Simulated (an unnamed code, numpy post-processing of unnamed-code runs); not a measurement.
# Pisarenko plot of p-type trigonal selenium at 300 K: slope, density-of-states mass and Seebeck coefficient at heavy doping

## What is wanted

Thermopower is often the easiest way to estimate the hole density of a selenium sample, since it needs neither the sample's cross-section nor a Hall magnet. That takes a curve of |S| against doping n. For trigonal selenium, the chain crystal of space group P3₁21, |S| has been computed at four dopings from 10¹⁸ to 3×10¹⁹ cm⁻³. This memo extracts the slope and the density-of-states mass from them, then predicts two heavier dopings that were kept out of the fit.

The computed values come from the Boltzmann equation with a constant relaxation time, on rigid scalar-relativistic PBE bands (plane waves, PAW). S is the mean of the tensor's diagonal. Starting structures of one or more of the runs were taken from the Crystallography Open Database.

| quantity | symbol | value | unit | origin |
| --- | --- | --- | --- | --- |
| temperature | T | 300 | K | setting of the series |
| first withheld doping | n_1^* | 1.0×10²⁰ | cm⁻³ | setting of the series |
| second withheld doping | n_2^* | 3.0×10²⁰ | cm⁻³ | setting of the series |
| ∣S∣ at the lightest fitted doping, 1×10¹⁸ cm⁻³ | ∣S_0∣ | 620.3 | µV/K | computed [1] |

[1] Computed: unnamed-code runs, post-processed, DFT PBE, scalar-relativistic, plane waves, PAW.

Constants: k_B = 8.6173×10⁻⁵ eV/K; m_0 = 9.1094×10⁻³¹ kg; h = 6.6261×10⁻³⁴ J s; k_B = 1.3806×10⁻²³ J/K.

## The model

Measure the hole energy E from the band edge into the band, and let ε = E/k_BT and η = μ/k_BT, with μ the Fermi level on the same scale. For a constant relaxation time τ, the Boltzmann equation gives

|S| = (k_B/e) [∫ε Σ(ε)(−∂f/∂ε)dε / ∫Σ(ε)(−∂f/∂ε)dε − η]

where f is the Fermi function and Σ = τv²g, with v the velocity along the gradient and g the density of states.

The first approximation is a parabolic band. Then v² ∝ ε and g ∝ ε^(1/2), so Σ ∝ ε^(3/2). Integration by parts gives

∫ε^p (−∂f/∂ε)dε = p F_(p−1)(η), with F_j(η) = ∫₀^∞ t^j dt/(exp(t − η) + 1)

The numerator is therefore (5/2)F_(3/2), the denominator (3/2)F_(1/2), and

|S| = (k_B/e) [(5/3) F_(3/2)(η)/F_(1/2)(η) − η]

Counting both spins, g(E) = 4π(2m_d)^(3/2)E^(1/2)/h³, and integrating over the occupied states gives

n = N (2/√π) F_(1/2)(η), with N = 2(2πm_d k_BT/h²)^(3/2)

The second approximation is low filling. With z = exp(η) small, expanding the Fermi function and integrating term by term gives

F_j = Γ(j+1) [z − z²/2^(j+1) + …]

The first term alone gives n/N = z and F_(3/2)/F_(1/2) = 3/2, hence the straight line

|S| = (k_B/e) [5/2 − ln(n/N)]

Now keep the second term and write x = n/N. Then x = z − z²/√8, which inverts to z = x + x²/√8, so that

η = ln x + x/√8

(5/3) F_(3/2)/F_(1/2) = (5/2)(1 + x/2^(5/2))

|S| = (k_B/e) [5/2 − ln x + c x], c = 5/2^(7/2) − 1/√8 = 0.0884

The slope −k_B/e does not depend on the parabola. At low filling any band has −∂f/∂ε ∝ exp(−ε) and n = N_c exp(η), where N_c counts its thermally weighted states. Therefore

|S| = (k_B/e) [A − ln(n/N_c)], A = ∫εΣe^(−ε)dε / ∫Σe^(−ε)dε

Only A, which is 5/2 for a parabola, carries the band's shape.

## Slope

Fitted rows, X = ln(n/10¹⁸ cm⁻³); u = X less its mean, w = |S| less its mean; the sums of the last two columns are S_xx and S_xy (computed: unnamed-code runs, post-processed, DFT PBE, scalar-relativistic, plane waves, PAW):

| n (cm⁻³) | X | ∣S∣ (µV/K) | u | w | u² | u·w |
| --- | --- | --- | --- | --- | --- | --- |
| 1×10¹⁸ | 0.000 | 620.3 | −1.7007 | 146.10 | 2.8924 | −248.47 |
| 3×10¹⁸ | 1.099 | 525.7 | −0.6017 | 51.50 | 0.3620 | −30.99 |
| 1×10¹⁹ | 2.303 | 422.3 | 0.6023 | −51.90 | 0.3628 | −31.26 |
| 3×10¹⁹ | 3.401 | 328.5 | 1.7003 | −145.70 | 2.8910 | −247.73 |
| sum | 6.803 | 1896.8 |  |  | 6.5082 | −558.45 |
| mean | 1.7007 | 474.20 |  |  |  |  |

The least-squares slope and the intercept at 10¹⁸ cm⁻³ are

b = S_xy/S_xx = −558.45/6.5082 = −85.81 µV/K

a = 474.20 − (−85.81) × 1.7007 = 620.14 µV/K

Residuals of the line, |S| less (intercept + slope × X) (arithmetic):

| X | ∣S∣ | line | residual |
| --- | --- | --- | --- |
| 0.000 | 620.3 | 620.14 | 0.16 |
| 1.099 | 525.7 | 525.83 | −0.13 |
| 2.303 | 422.3 | 422.52 | −0.22 |
| 3.401 | 328.5 | 328.30 | 0.20 |

The root of the summed squared residuals over 4 − 2 = 2 gives a scatter s = 0.26 µV/K. The universal value is

k_B/e = 8.6173×10⁻⁵ × 10⁶ = 86.17 µV/K

The residuals are positive at both ends and negative between, which is curvature. The term c x has the right sign for it and reaches about 2 µV/K at the heaviest fitted row, enough to account for the slightly shallow slope.

## Mass

The lightest fitted row is used in place of the intercept, because the low-filling limit holds best there:

N = 10¹⁸ × exp(620.3/86.17 − 2.5) = 1.10×10²⁰ cm⁻³ = 1.10×10²⁶ m⁻³

m_d = (h²/2πk_BT)(N/2)^(2/3)

m_d = (6.6261×10⁻³⁴)²/(2.602×10⁻²⁰) × (1.10×10²⁶/2)^(2/3) / (9.1094×10⁻³¹) = 2.68 m₀

This mass lumps all valleys together and is not the inertia of a hole in one of them.

Mass that the same recipe gives from each fitted row (a rise at the heaviest rows holds the degeneracy that the recipe omits) (arithmetic):

| n (cm⁻³) | m_d (m₀) |
| --- | --- |
| 1×10¹⁸ | 2.68 |
| 3×10¹⁸ | 2.68 |
| 1×10¹⁹ | 2.68 |
| 3×10¹⁹ | 2.70 |

The small rise in the last row is the degeneracy that this recipe omits.

## The two withheld dopings

At 1.0×10²⁰ cm⁻³, x = 0.9091. The fitted line and the corrected form give

|S₁|, line = 620.14 − 85.81 × ln 100 = 225.0 µV/K

|S₁|, corrected = 86.17 × (2.5 + 0.09531 + 0.08036) = 230.6 µV/K

At 3.0×10²⁰ cm⁻³,

x₂ = 3.0×10²⁰/1.10×10²⁰ = 2.73

|S₂|, line = 620.14 − 85.81 × ln 300 = 131 µV/K

|S₂|, corrected = 86.17 × (2.5 − 1.004 + 0.0884 × 2.73) = 150 µV/K

Since x₂ is no longer small, the full integrals are needed as a check. Solving (2/√π)F_(1/2)(η) = 2.73 by trial and bisection gives η₂ = 1.94. The substitution t = u² makes the integrands smooth enough for Simpson's rule, and u = 6 is a sufficient upper limit.

Fermi integrals at that η (arithmetic):

| j | F_j(η) |
| --- | --- |
| 1/2 | 2.425 |
| 3/2 | 5.316 |

|S₂|, parabolic = 86.17 × [(5/3) × 5.316/2.425 − 1.94] = 148 µV/K

Two further computed dopings show the ends of the curve.

Further members of the series, neither fitted nor withheld (lighter or heavier dopings) (computed: unnamed-code runs, post-processed, DFT PBE, scalar-relativistic, plane waves, PAW):

| n (cm⁻³) | ∣S∣ (µV/K) |
| --- | --- |
| 1×10¹⁷ | 818.7 |
| 1×10²¹ | 66.9 |

From 10¹⁷ to 10¹⁸ cm⁻³, |S| falls by about 86 µV/K per unit of ln n, which is the universal slope. At the other end the fitted line would reach zero slightly above 10²¹ cm⁻³, while the computed value at 10²¹ is still 66.9 µV/K.

| quantity | estimate | reference | unit | estimate less reference |
| --- | --- | --- | --- | --- |
| ∣S∣ at 1×10²⁰ cm⁻³, fitted line | 225.0 | 228.0 (a) | µV/K | −3.0 (−1.3 %) |
| the same, with the degeneracy term | 230.6 | 228.0 (a) | µV/K | +2.6 (+1.1 %) |
| ∣S∣ at 3×10²⁰ cm⁻³, fitted line | 131 | 143 (a) | µV/K | −12 (−8.4 %) |
| the same, with the degeneracy term | 150 | 143 (a) | µV/K | +7.0 (+4.9 %) |
| the same, parabolic band with the full integrals | 148 | 143 (a) | µV/K | +5.0 (+3.5 %) |
| size of the slope: k_B/e against the fitted one | 86.17 | 85.81 (b) | µV/K | +0.36 (+0.4 %) |
| density-of-states mass, against the value from the integrated density of states at 300 K | 2.68 | 2.94 (c) | m₀ | −0.26 (−8.8 %) |

(a) Full calculation of the withheld doping, by unnamed-code runs, post-processed, DFT PBE, scalar-relativistic, plane waves, PAW.

(b) The fit above.

(c) Full calculation, as in [1].

## Reading the comparison

The references are calculations of the same kind as the fitted rows, so the comparison tests the simple band model and not PBE or the constant relaxation time.

At 3×10²⁰ cm⁻³ the full parabolic result is 5 µV/K too high. This part of the miss belongs to the band's shape. Cutting the series after c x adds another 2 µV/K, which makes up the corrected form's miss of 7. The line lies 17 µV/K below the full parabolic result because it lacks degeneracy, and the shape error hides 5 of these.

The same cancellation helps the line at 10²⁰ cm⁻³. The next omitted term goes as x² and is only a few tenths of a µV/K there, so the corrected form's excess of 2.6 µV/K is again mostly band shape.

## The number to use, and its doubt

For constant relaxation time, the fitted line serves up to 3×10¹⁹ cm⁻³ and the corrected form up to about 10²⁰. Above that, the computed points themselves should be interpolated.

For a real sample, scattering is the largest doubt. Acoustic phonons would replace 5/2 by 2 and lower |S| by about 43 µV/K; a density read from the present line would then be about 1.6 times too high. Ionised impurities would replace it by 4 and raise |S| by about 130 µV/K, making the density read about 4.5 times too low.

The mass matters less: a 10 % change moves |S| by about 13 µV/K. PBE lacks the dispersion forces between chains and usually leaves them too far apart, which would tend to make the mass across them too heavy and |S| too large.

The most useful improvement is an energy-dependent scattering rate, or a Hall density measured on the same sample as S. After that come bands from a dispersion-corrected geometry, with spin-orbit coupling.

## What the miss says about selenium

The slope says nothing particular to selenium. The mass does: thermopower gives 2.68 m₀, while state counting gives 2.94 m₀. Since N = N_c exp(A − 5/2) and N ∝ m_d^(3/2), a mass about 9 % low means that A lies about 0.14 below 5/2. Holes carry their current slightly closer to the band edge than in a parabolic band.

Additional parabolic bands nearby cannot be the cause. A band starting Δ deeper has A = 5/2 + Δ/k_BT, which pulls the average up.

The chain structure offers a likelier explanation, though it remains a conjecture here. For uncoupled chains g ∝ 1/v, so along the chains Σ ∝ v ∝ ε^(1/2) and A falls to 3/2. Selenium's chains are coupled well enough to keep A near the three-dimensional value, but a limited dispersion between them would shift it in the direction found. Comparing S along and across the chains would test this.

Measured cost of this study's runs, whether or not they are used above (unnamed code, PBE, Se, 3 atoms, k-mesh 9×9×6, cutoff 420 eV), all on 2 threads of AMD EPYC 9R45 (Zen 5), shared host:

| run | dense mesh | runs | wall time |
| --- | --- | --- | --- |
| cell relaxation | – | 4 | 4.3 to 17 s each |
| SCF, dense-mesh levels and bands, from a saved state | 18×18×12 | 1 | 13 s |
